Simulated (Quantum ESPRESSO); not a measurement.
## How volume moves the moments of CaFeAsF

How does volume change the magnetic state of CaFeAsF?

Method: PBE; plane waves with GBRV 1.5 PBE potentials, no spin-orbit coupling, in Quantum ESPRESSO 7.5.

### Step 1. The structure

The structure is orthorhombic, space group Pmmn (No. 59). The conventional cell has a = 3.933 Å, b = 3.981 Å, c = 9.019 Å, α = 90.00°, β = 90.00°, γ = 90.00°. Nearest to Ca lie 4 F at 2.36 to 2.37 Å and 4 As at 3.21 Å. Fe has 4 As at 2.51 to 2.62 Å and 4 Fe at 2.80 Å nearest. Nearest to As lie 4 Fe at 2.51 to 2.62 Å and 4 Ca at 3.21 Å. F has 4 Ca at 2.36 to 2.37 Å nearest. Farther neighbours and most contacts between anions are not listed.

The cell comes from Materials Project 2023-11-01, a database of computed structures, and need not be the stable phase.

### Step 2. Volume 0.92, ferro ++

All lengths scale alike; the factor is that of the volume. Atoms keep their fractional places. Seeded atoms are those given a starting moment.

pw.in

```
&CONTROL
  calculation = 'scf'
  prefix = 'pwscf'
  outdir = './tmp'
  pseudo_dir = './pseudo'
  disk_io = 'nowf'
  tprnfor = .true.
  tstress = .true.
/
&SYSTEM
  ibrav = 0
  nat = 8
  ntyp = 4
  ecutwfc = 40
  ecutrho = 280
  nbnd = 53
  occupations = 'smearing'
  smearing = 'fd'
  degauss = 0.00367493
  nspin = 2
  starting_magnetization(1) = 0
  starting_magnetization(2) = 0.175
  starting_magnetization(3) = 0
  starting_magnetization(4) = 0
/
&ELECTRONS
  conv_thr = 1.6d-08
  electron_maxstep = 150
  mixing_beta = 0.3
/
ATOMIC_SPECIES
Ca     40.0780 ca_pbe_v1.uspp.F.UPF
Fe     55.8450 fe_pbe_v1.5.uspp.F.UPF
As     74.9216 as_pbe_v1.uspp.F.UPF
F      18.9984 f_pbe_v1.4.uspp.F.UPF
CELL_PARAMETERS bohr
   7.2291825206    0.0000000000    0.0000000000
   0.0000000000    7.3172927177    0.0000000000
   0.0000000000    0.0000000000   16.5761085146
ATOMIC_POSITIONS crystal
Ca      0.5000000000    0.0000000000    0.1440950000
Ca      0.0000000000    0.5000000000    0.8559050000
Fe      0.5000000000    0.5000000000    0.4918570000
Fe      0.0000000000    0.0000000000    0.5081430000
As      0.5000000000    0.0000000000    0.6809000000
As      0.0000000000    0.5000000000    0.3191000000
F       0.5000000000    0.5000000000    0.0005490000
F       0.0000000000    0.0000000000    0.9994510000
K_POINTS automatic
8 8 4 0 0 0
```

Command:

```sh
OMP_NUM_THREADS=1 mpirun -n 4 pw.x -nk 4 -in pw.in > pw.out
```

The program printed:

```text
Program PWSCF v.7.5 starts

     Message from routine setup:
     using ibrav=0 with symmetry is DISCOURAGED, use correct ibrav instead

     K-points division:     npool     =       4
     Subspace diagonalization in iterative solution of the eigenvalue problem:

     bravais-lattice index     =            0
     lattice parameter (alat)  =       7.2292  a.u.
     unit-cell volume          =     876.8437 (a.u.)^3
     number of atoms/cell      =            8
     number of atomic types    =            4
     number of electrons       =        76.00
     number of Kohn-Sham states=           53
     kinetic-energy cutoff     =      40.0000  Ry
     charge density cutoff     =     280.0000  Ry
     scf convergence threshold =      1.6E-08
     mixing beta               =       0.3000
     number of iterations used =            8  plain     mixing
     Exchange-correlation=  SLA  PW   PBX  PBC
                           (   1   4   3   4   0   0   0)

     celldm(1)=   7.229183  celldm(2)=   0.000000  celldm(3)=   0.000000
     celldm(4)=   0.000000  celldm(5)=   0.000000  celldm(6)=   0.000000

     crystal axes: (cart. coord. in units of alat)
               a(1) = (   1.000000   0.000000   0.000000 )
               a(2) = (   0.000000   1.012188   0.000000 )
               a(3) = (   0.000000   0.000000   2.292944 )

     reciprocal axes: (cart. coord. in units 2 pi/alat)
               b(1) = (  1.000000  0.000000  0.000000 )
               b(2) = (  0.000000  0.987959  0.000000 )
               b(3) = (  0.000000  0.000000  0.436121 )

     PseudoPot. # 1 for Ca read from file:
     ca_pbe_v1.uspp.F.UPF
     Pseudo is Ultrasoft + core correction, Zval = 10.0

     PseudoPot. # 2 for Fe read from file:
     fe_pbe_v1.5.uspp.F.UPF
     Pseudo is Ultrasoft + core correction, Zval = 16.0

     PseudoPot. # 3 for As read from file:
     as_pbe_v1.uspp.F.UPF
     Pseudo is Ultrasoft + core correction, Zval =  5.0

     PseudoPot. # 4 for F  read from file:
     f_pbe_v1.4.uspp.F.UPF
     Pseudo is Ultrasoft, Zval =  7.0

     atomic species   valence    mass     pseudopotential
     Ca               10.00    40.07800     Ca( 1.00)
     Fe               16.00    55.84500     Fe( 1.00)
     As                5.00    74.92160     As( 1.00)
     F                 7.00    18.99840     F ( 1.00)

     Starting magnetic structure
     atomic species   magnetization
     Ca              0.000
     Fe              0.175
     As              0.000
     F               0.000

      8 Sym. Ops., with inversion, found ( 4 have fractional translation)

   Cartesian axes

     site n.     atom                  positions (alat units)
         1        Ca     tau(   1) = (   0.5000000   0.0000000   0.3304017  )
         2        Ca     tau(   2) = (   0.0000000   0.5060941   1.9625420  )
         3        Fe     tau(   3) = (   0.5000000   0.5060941   1.1278004  )
         4        Fe     tau(   4) = (   0.0000000   0.0000000   1.1651433  )
         5        As     tau(   5) = (   0.5000000   0.0000000   1.5612654  )
         6        As     tau(   6) = (   0.0000000   0.5060941   0.7316783  )
         7        F      tau(   7) = (   0.5000000   0.5060941   0.0012588  )
         8        F      tau(   8) = (   0.0000000   0.0000000   2.2916849  )

     number of k points=    75  Fermi-Dirac smearing, width (Ry)=  0.0037
                       cart. coord. in units 2pi/alat
        k(    1) = (   0.0000000   0.0000000   0.0000000), wk =   0.0039062
        k(    2) = (   0.0000000   0.0000000   0.1090302), wk =   0.0078125
        k(    3) = (   0.0000000   0.0000000  -0.2180603), wk =   0.0039062
        k(    4) = (   0.0000000   0.1234948   0.0000000), wk =   0.0078125
        k(    5) = (   0.0000000   0.1234948   0.1090302), wk =   0.0156250
        [... 70 further k-points ...]

     Dense  grid:    69413 G-vectors     FFT dimensions: (  40,  40,  90)

     Smooth grid:    30067 G-vectors     FFT dimensions: (  30,  30,  72)

     Check: negative core charge=   -0.000015
     Generating pointlists ...
     new r_m :   0.2475 (alat units)  1.7892 (a.u.) for type    1
     new r_m :   0.2631 (alat units)  1.9022 (a.u.) for type    2
     new r_m :   0.2631 (alat units)  1.9022 (a.u.) for type    3
     new r_m :   0.2475 (alat units)  1.7892 (a.u.) for type    4

     Initial potential from superposition of free atoms

     starting charge      73.9886, renormalised to      76.0000
     Starting wfcs are   62 randomized atomic wfcs

     Self-consistent Calculation

     iteration #  1     ecut=    40.00 Ry     beta= 0.30
     Davidson diagonalization with overlap
     ethr =  1.00E-02,  avg # of iterations =  5.2

     total energy              =    -788.97748977 Ry
     estimated scf accuracy    <      90.04337996 Ry

     total magnetization       =     0.32 Bohr mag/cell
     absolute magnetization    =     0.84 Bohr mag/cell

     iteration #  2     ecut=    40.00 Ry     beta= 0.30
     Davidson diagonalization with overlap
     ethr =  1.00E-02,  avg # of iterations =  7.2

     total energy              =    -815.64895857 Ry
     estimated scf accuracy    <     402.21516840 Ry

     total magnetization       =     0.00 Bohr mag/cell
     absolute magnetization    =     0.12 Bohr mag/cell

     [... further iterations left out ...]

     iteration # 20     ecut=    40.00 Ry     beta= 0.30
     Davidson diagonalization with overlap
     ethr =  2.53E-11,  avg # of iterations =  3.1

     total energy              =    -829.02562446 Ry
     estimated scf accuracy    <       0.00000002 Ry

     total magnetization       =     4.93 Bohr mag/cell
     absolute magnetization    =     5.34 Bohr mag/cell

     iteration # 21     ecut=    40.00 Ry     beta= 0.30
     Davidson diagonalization with overlap
     ethr =  2.53E-11,  avg # of iterations =  2.0

     Magnetic moment per site  (integrated on atomic sphere of radius R)
     atom   1 (R=0.247)  charge=  7.5173  magn=  0.0036
     atom   2 (R=0.247)  charge=  7.5173  magn=  0.0036
     atom   3 (R=0.263)  charge= 14.2342  magn=  2.4374
     atom   4 (R=0.263)  charge= 14.2342  magn=  2.4374
     atom   5 (R=0.263)  charge=  2.7033  magn= -0.0413
     atom   6 (R=0.263)  charge=  2.7033  magn= -0.0413
     atom   7 (R=0.247)  charge=  7.0221  magn=  0.0022
     atom   8 (R=0.247)  charge=  7.0221  magn=  0.0022

     End of self-consistent calculation

     Number of k-points >= 100: set verbosity='high' to print the bands.

     the Fermi energy is     9.9763 ev

!    total energy              =    -829.02562448 Ry
     estimated scf accuracy    <          7.7E-10 Ry
     smearing contrib. (-TS)   =      -0.00273239 Ry
     internal energy E=F+TS    =    -829.02289209 Ry

     The total energy is F=E-TS. E is the sum of the following terms:
     one-electron contribution =    -504.49519116 Ry
     hartree contribution      =     284.21922078 Ry
     xc contribution           =    -164.48170529 Ry
     ewald contribution        =    -444.26521642 Ry

     total magnetization       =     4.93 Bohr mag/cell
     absolute magnetization    =     5.34 Bohr mag/cell

     convergence has been achieved in  21 iterations

     Forces acting on atoms (cartesian axes, Ry/au):

     atom    1 type  1   force =     0.00000000    0.00000000    0.01952900
     atom    2 type  1   force =     0.00000000    0.00000000   -0.01952900
     atom    3 type  2   force =     0.00000000    0.00000000    0.01890268
     atom    4 type  2   force =     0.00000000    0.00000000   -0.01890268
     atom    5 type  3   force =     0.00000000    0.00000000   -0.02361212
     atom    6 type  3   force =     0.00000000    0.00000000    0.02361212
     atom    7 type  4   force =     0.00000000    0.00000000    0.00061438
     atom    8 type  4   force =     0.00000000    0.00000000   -0.00061438

     Total force =     0.050924     Total SCF correction =     0.000022

     Computing stress (Cartesian axis) and pressure

          total   stress  (Ry/bohr**3)                   (kbar)     P=       -1.56
   0.00004508   0.00000000   0.00000000            6.63        0.00        0.00
   0.00000000  -0.00014785   0.00000000            0.00      -21.75        0.00
   0.00000000   0.00000000   0.00007106            0.00        0.00       10.45

=------------------------------------------------------------------------------=
   JOB DONE.
=------------------------------------------------------------------------------=
```

It took 11 min on 4 MPI ranks of Intel Xeon at 2.50GHz (Skylake/Cascade Lake), shared host; peak memory 1.1 GiB; 43 min of CPU time.

Spin moment in the atom's sphere by atom:

```
atom  spin moment in the atom's sphere (μB)
 Ca1                                   0.00
 Ca2                                   0.00
 Fe3                                   2.44
 Fe4                                   2.44
 As5                                  -0.04
 As6                                  -0.04
  F7                                   0.00
  F8                                   0.00
```

Numbers from this step:

| Property | Result |
| --- | --- |
| smearing term TS | 0.03718 eV |
| pressure | -0.1555 GPa |
| magnetization | 4.932 μB |
| absolute magnetization | 5.344 μB |
| final state | ferromagnetic |

### Step 3. Volume 0.92, antiferro +-

Changes to pw.in since step 2:

```diff
@@ -12,6 +12,6 @@
   nat = 8
-  ntyp = 4
+  ntyp = 5
   ecutwfc = 40
   ecutrho = 280
-  nbnd = 53
+  nbnd = 50
   occupations = 'smearing'
@@ -22,4 +22,5 @@
   starting_magnetization(2) = 0.175
-  starting_magnetization(3) = 0
+  starting_magnetization(3) = -0.175
   starting_magnetization(4) = 0
+  starting_magnetization(5) = 0
 /
@@ -32,3 +33,4 @@
 Ca     40.0780 ca_pbe_v1.uspp.F.UPF
-Fe     55.8450 fe_pbe_v1.5.uspp.F.UPF
+Fe1    55.8450 fe_pbe_v1.5.uspp.F.UPF
+Fe2    55.8450 fe_pbe_v1.5.uspp.F.UPF
 As     74.9216 as_pbe_v1.uspp.F.UPF
@@ -42,4 +44,4 @@
 Ca      0.0000000000    0.5000000000    0.8559050000
-Fe      0.5000000000    0.5000000000    0.4918570000
-Fe      0.0000000000    0.0000000000    0.5081430000
+Fe1     0.5000000000    0.5000000000    0.4918570000
+Fe2     0.0000000000    0.0000000000    0.5081430000
 As      0.5000000000    0.0000000000    0.6809000000
```

The program printed:

```text
     [... lines left out ...]
Program PWSCF v.7.5 starts
     [... lines left out ...]
     number of atoms/cell      =            8
     [... lines left out ...]
     number of electrons       =        76.00
     number of Kohn-Sham states=           50
     kinetic-energy cutoff     =      40.0000  Ry
     charge density cutoff     =     280.0000  Ry
     scf convergence threshold =      1.6E-08
     [... lines left out ...]
      4 Sym. Ops. (no inversion) found
     [... lines left out ...]
     number of k points=    75  Fermi-Dirac smearing, width (Ry)=  0.0037
     [... lines left out ...]
     iteration # 22     ecut=    40.00 Ry     beta= 0.30
     [... lines left out ...]
     Magnetic moment per site  (integrated on atomic sphere of radius R)
     atom   1 (R=0.247)  charge=  7.5157  magn= -0.0001
     atom   2 (R=0.247)  charge=  7.5157  magn=  0.0001
     atom   3 (R=0.263)  charge= 14.2471  magn=  2.3256
     atom   4 (R=0.263)  charge= 14.2472  magn= -2.3256
     atom   5 (R=0.263)  charge=  2.7080  magn=  0.0044
     atom   6 (R=0.263)  charge=  2.7080  magn= -0.0044
     atom   7 (R=0.247)  charge=  7.0223  magn= -0.0024
     atom   8 (R=0.247)  charge=  7.0223  magn=  0.0024
     [... lines left out ...]
     the Fermi energy is    10.2828 ev
!    total energy              =    -829.03363767 Ry
     estimated scf accuracy    <          8.6E-09 Ry
     smearing contrib. (-TS)   =      -0.00290327 Ry
     [... lines left out ...]
     total magnetization       =     0.00 Bohr mag/cell
     absolute magnetization    =     5.19 Bohr mag/cell
     convergence has been achieved in  22 iterations
     [... lines left out ...]
     Total force =     0.083621     Total SCF correction =     0.000058
     [... lines left out ...]
          total   stress  (Ry/bohr**3)                   (kbar)     P=       -3.71
     [... lines left out ...]
```

Wall time 10 min (4 MPI ranks); peak memory 1.1 GiB; 41 min of CPU time.

Spin moment in the atom's sphere by atom:

```
atom  spin moment in the atom's sphere (μB)
 Ca1                                   0.00
 Ca2                                   0.00
 Fe3                                   2.33
 Fe4                                  -2.33
 As5                                   0.00
 As6                                   0.00
  F7                                   0.00
  F8                                   0.00
```

Read from the output:

```
smearing term TS       : 0.03950 eV
pressure               : -0.371 GPa
magnetization          : 0 μB
absolute magnetization : 5.192 μB
final state            : antiferromagnetic
```

### Step 4. Volume 0.92, no spin polarisation

Changes to pw.in since step 3:

```diff
@@ -12,3 +12,3 @@
   nat = 8
-  ntyp = 5
+  ntyp = 4
   ecutwfc = 40
@@ -19,8 +19,2 @@
   degauss = 0.00367493
-  nspin = 2
-  starting_magnetization(1) = 0
-  starting_magnetization(2) = 0.175
-  starting_magnetization(3) = -0.175
-  starting_magnetization(4) = 0
-  starting_magnetization(5) = 0
 /
@@ -33,4 +27,3 @@
 Ca     40.0780 ca_pbe_v1.uspp.F.UPF
-Fe1    55.8450 fe_pbe_v1.5.uspp.F.UPF
-Fe2    55.8450 fe_pbe_v1.5.uspp.F.UPF
+Fe     55.8450 fe_pbe_v1.5.uspp.F.UPF
 As     74.9216 as_pbe_v1.uspp.F.UPF
@@ -44,4 +37,4 @@
 Ca      0.0000000000    0.5000000000    0.8559050000
-Fe1     0.5000000000    0.5000000000    0.4918570000
-Fe2     0.0000000000    0.0000000000    0.5081430000
+Fe      0.5000000000    0.5000000000    0.4918570000
+Fe      0.0000000000    0.0000000000    0.5081430000
 As      0.5000000000    0.0000000000    0.6809000000
```

The program printed:

```text
     [... lines left out ...]
Program PWSCF v.7.5 starts
     [... lines left out ...]
     number of atoms/cell      =            8
     [... lines left out ...]
     number of electrons       =        76.00
     number of Kohn-Sham states=           50
     kinetic-energy cutoff     =      40.0000  Ry
     charge density cutoff     =     280.0000  Ry
     scf convergence threshold =      1.6E-08
     [... lines left out ...]
      8 Sym. Ops., with inversion, found ( 4 have fractional translation)
     [... lines left out ...]
     number of k points=    75  Fermi-Dirac smearing, width (Ry)=  0.0037
     [... lines left out ...]
     iteration # 21     ecut=    40.00 Ry     beta= 0.30
     [... lines left out ...]
     the Fermi energy is    10.1506 ev
!    total energy              =    -828.99200568 Ry
     estimated scf accuracy    <          8.1E-09 Ry
     smearing contrib. (-TS)   =      -0.00364236 Ry
     [... lines left out ...]
     convergence has been achieved in  21 iterations
     [... lines left out ...]
     Total force =     0.147537     Total SCF correction =     0.000052
     [... lines left out ...]
          total   stress  (Ry/bohr**3)                   (kbar)     P=      -49.37
     [... lines left out ...]
```

It took 5.3 min on 4 MPI ranks; peak memory 0.83 GiB.

Read from the output:

```
smearing term TS : 0.04956 eV
pressure         : -4.937 GPa
final state      : non-magnetic (no spin polarisation)
```

(Part 1 of 2 ends here.)

[Logs and program files are shortened in this print: banners, set-up blocks, solver, clock and traceback lines can be left out without a mark of their own.]

[Logs are printed without paths, hosts, clocks, repeated set-up lines and the standing remarks that a program may print on its own settings, such as how far it seeks lower states.]

[Hosts, paths, dates, database ids (printed as entryN), source tags and the programs' standing remarks are cut or masked in the printed files.]

[Where a cell is said to come from a database of computed structures, the database is the Materials Project.]
